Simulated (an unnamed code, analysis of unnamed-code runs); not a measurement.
# Charge-transition level of interstitial Mn in Si (LDA), part 2 of 2

How near does this set-up come to the measured charge-transition level? Subject: interstitial Mn in Si. Set-up: LDA, 64-site cell, LDA lattice, 420 eV, k: the single point 1/4 1/4 1/4 then 2x2x2 shifted 0.5 0.5 0.5. The model is a cell of 64 host atoms with 1 Mn put in. The level is the Fermi energy at which two charge states have equal formation energy, after a correction for the images of the charge. A local or semilocal functional is the cheapest first rung.

unnamed code; LDA, 64-site cell, LDA lattice, 420 eV, k: the single point 1/4 1/4 1/4 then 2x2x2 shifted 0.5 0.5 0.5.

So far: The starting structure; Relaxation, charge +1.

### Step 3. Single point, charge +1

The relaxed structure is kept, and the final numbers are taken at the final level and k-points.

This step: plane-wave PAW DFT, LDA; single point of a defect supercell.

Input file point0/input.yaml:

```yaml
crystal:
  lattice:
    - [10.80396092, 0.0, 0.0]
    - [0.0, 10.80396092, 0.0]
    - [0.0, 0.0, 10.80396092]
  atoms:
    - { symbol: Si, position: [-6.8205e-05, -1.1949e-05, 0.249589032] }
    - { symbol: Si, position: [0.000516541, 0.249598113, 0.000863525] }
[... 20 atom lines left out ...]
    - { symbol: Si, position: [0.377278144, 0.624721997, 0.124870107] }
[... 14 atom lines left out ...]
    - { symbol: Si, position: [0.624667048, 0.377332822, 0.124830047] }
[... 10 atom lines left out ...]
    - { symbol: Si, position: [0.497000613, 0.497035829, 0.257096274] }
    - { symbol: Si, position: [0.496972165, 0.756927612, -0.002846369] }
    - { symbol: Si, position: [0.756931286, 0.49694439, -0.002859955] }
    - { symbol: Si, position: [0.750186472, 0.750415569, 0.250577647] }
    - { symbol: Si, position: [0.624483134, 0.624500731, 0.378106718] }
    - { symbol: Si, position: [0.62443409, 0.877919596, 0.124654118] }
    - { symbol: Si, position: [0.877695159, 0.624532256, 0.124715935] }
[... 4 atom lines left out ...]
    - { symbol: Si, position: [0.749853349, 0.749920767, 0.752101286] }
    - { symbol: Si, position: [0.624680323, 0.624641205, 0.877504333] }
[... 3 atom lines left out ...]
    - { symbol: Mn, position: [0.623331497, 0.623352701, 0.123471252], spin: 4.0 }
  host:
    repeats: [2, 2, 2]
    atoms:
      - { symbol: Si, position: [0.0, 0.0, 0.5] }
      - { symbol: Si, position: [0.0, 0.5, 0.0] }
      # ... 6 more atoms of the perfect host
total_charge: 1
basis:
  ecutwfc: 420
  xc_grid: 2
hamiltonian:
  xc: lda
kpoints:
  mp_grid: { grid: [2, 2, 2], shift: [0.5, 0.5, 0.5] }
magnetization:
  spin_polarized: true
  initial_magnetization: 4
  spin_locking: { lock_magnetization: hard }
scf:
  occupations: { method: fermi_dirac, width: 0.01 }
  max_iter: 120
output:
  forces: true
  charged_corrections:
    epsilon: 13.26
    static_epsilon: 13.26
    defect_position: [0.625, 0.625, 0.125]
  eigenvalues: true
checkpoint:
  write: "../point0.run"
  compress: false
  write_wavefunctions: true
  write_every: 100000
```

Launch:

```
dft run input.yaml --threads 2 --pin off --max-ram 4710MiB --backend cpu --events-out ev --progress --plain --runs-dir out
```

Numbers of over 12 decimals in the logs are rounded to 6 here.

Output:

```text
[...]
Crystal: 65 atoms, lattice volume = 1261.099 Å³
Basis set: ecut = 420 eV, 24573 PW (Γ), exchange–correlation on 150×150×150 points (8 copies of the dense FFT grid, shifted against one another)
Bands: 202, of which v1, the nominal top of the filled ones, is band 135 counted from 1 (134 counted from 0)
Symmetry: 1 space group operations
[...]
k-points: 4 of 8 (time reversal used)
[...]
Starting moments: Σ|m| = 4 μB on 1 of 65 sites
[...]
SCF iter   1: F=—  HF=-42806.622751 eV  |F-HF|=—  |Δ(HF+E_count)|=         —  Δρ=2.47e-2 (↑2.36e-2 ↓2.47e-2)  dr2=2.86e1  dr2_m=3.65e-1  M=4.000 μB ∫|m|=4.152 μB  β_m=0.30  ethr=3.10e-3  ⟨swp⟩=6.6  Hψ=7348  notcnv=0  defer=298
[...]
[... 20 atoms left out ...]
  atom  23  Si    -0.09226613     0.02909608     0.02987833
  [... 14 atoms left out ...]
  atom  38  Si     0.02935208    -0.09438970     0.03209880
  [... 10 atoms left out ...]
  atom  49  Si     0.00437896     0.00511830    -0.13377285
  atom  50  Si     0.00565200    -0.13432235     0.00598498
  atom  51  Si    -0.13449930     0.00675653     0.00643712
  atom  52  Si     0.18601078     0.18159655     0.18098679
  [... 1 atom left out ...]
  atom  54  Si     0.00510012    -0.07037352     0.00554663
  atom  55  Si    -0.06600776     0.00568903     0.00594875
  [... 5 atoms left out ...]
  atom  61  Si     0.02895481     0.03254097    -0.09413443
  [... 3 atoms left out ...]
  atom  65  Mn    -0.06492877    -0.06603324    -0.06487695
  max |Σ_I F_I| component: 1.90e-6 eV/Å
--- Charged-cell corrections in eV (Makov–Payne, q = +1.000 e, ε = 13.260) ---
[...]
E_corr1          = +0.142594  (monopole, q²α_M/2εL)
[...]
--- Band table (eV; the first three rows and the last of 8) ---
[...]
[... further k-points left out ...]
[key lines of the parts left out:]
SCF converged after 11 iterations
Magnetization: 4.0000 μB (137.0000 up, 133.0000 down)
Free energy (F): -42799.719368 eV
Fermi energy:    6.555430 (↑ 6.683328, ↓ 6.555430) eV
```

Elapsed: 6.6 min, on 2 threads of Arm Neoverse V1, shared host; peak memory 3.3 GiB; 13 min of CPU time.

In the SCF lines HF is the Harris–Foulkes energy and dr2 the Hartree energy of the density residual, in eV; the loop may stop once dr2 is under the threshold and the program's other checks hold. Hψ counts applications of the Hamiltonian.

Read from the output:

```yaml
free_energy: -42799.7194 eV
total_moment: 4.000 μB
integral_of_the_absolute_spin_density: 4.266 μB
spin_contamination: 0.1650
```

The other runs of this kind differ in structure, charge or spin alone:

| run | outcome | energy less the first (eV) | moment (μB) | time |
| --- | --- | --- | --- | --- |
| single point, charge +1 | converged | 0.0000 | 4.00 | 6.6 min |
| single point, charge 0 | converged | 6.6587 | 3.00 | 7.4 min |

### Step 4. Charge-transition levels

A charged cell feels its images and has its own zero of potential; this step corrects both and places the level between the host's band edges.

This step: place-levels on LDA runs: charge-transition levels with image-charge correction and potential alignment at the atomic sites.

Input file levels.yaml:

```yaml
host:
  run: host.point.run
  levels_from: { run: edges.run }
states: [point0.run, point1.run]
geometry_from:
  point0.run: relax0.run
  point1.run: relax1.run
  host.point.run: host.relax.run
```

Launch:

```
dft place-levels levels.yaml -- --threads 2 --pin off --max-ram 4710MiB
```

Output:

```text
(+1/0) 0.111 eV above the valence edge, 0.317 eV under the conduction edge
  edges by lda of host.levels_from (edges.run), its mesh sampled to repeats of 26.74 Å (the valence edge +0.300 eV and the conduction edge -0.321 eV from those of the host's own run), gap 0.428 eV; the host is sampled to repeats of 30.56 Å
  the defect's cells are sampled to repeats of 30.56 Å, like sampling
  charge +1: -42799.4061 eV with its correction of +0.313 eV, at epsilon 13.26, aligned at sites: +0.1707 eV, mean over 34 atomic sites at or beyond 5.40 Å from the defect at [0.6250, 0.6250, 0.1250], with +0.000000 for the charge's moments and without [...]
  charge 0: +0.000 eV for its dipole among its images, +0.000 omitted
  states[1] (point1.run): levels filled in part (TS 0.005 eV): its energy is of no whole electron's
  of states[0] (point0.run): how wide its charge is, is not read beside other atoms or cores, and a band state would take no correction. [...]
```

Run time: 0.23 s. Hardware: 2 threads.

Read from the output:

| Property | Result |
| --- | --- |
| gap | 0.4279 eV |

### Step 5. Summary of results

| Item | Value |
| --- | --- |
| static dielectric constant used | 13.3 |
| band gap of the host | 0.43 eV |
| (plus 1/0) level below the conduction-band bottom | 0.32 eV |
| time of the whole chain | 30 min on 2 threads |

(+1/0) level below the conduction-band bottom: computed 0.32 eV, measured 0.42 eV; 0.10 eV shallower than the measurement. The level is counted in a gap of 0.43 eV, and the correction is screened by a dielectric constant of 13.3 from a linear-response run on the host (LDA). Levels hang on the band edges, which semilocal functionals place too close together.

[Logs are printed without paths, hosts, clocks, repeated set-up lines and the standing remarks that a program may print on its own settings, such as how far it seeks lower states.]

[Hosts, paths, dates, database ids (printed as entryN), source tags and the programs' standing remarks are cut or masked in the printed files.]

[For some hosts the program warned that the k-mesh of the response run may be too coarse for force constants and the static dielectric constant; such warnings are not shown here.]
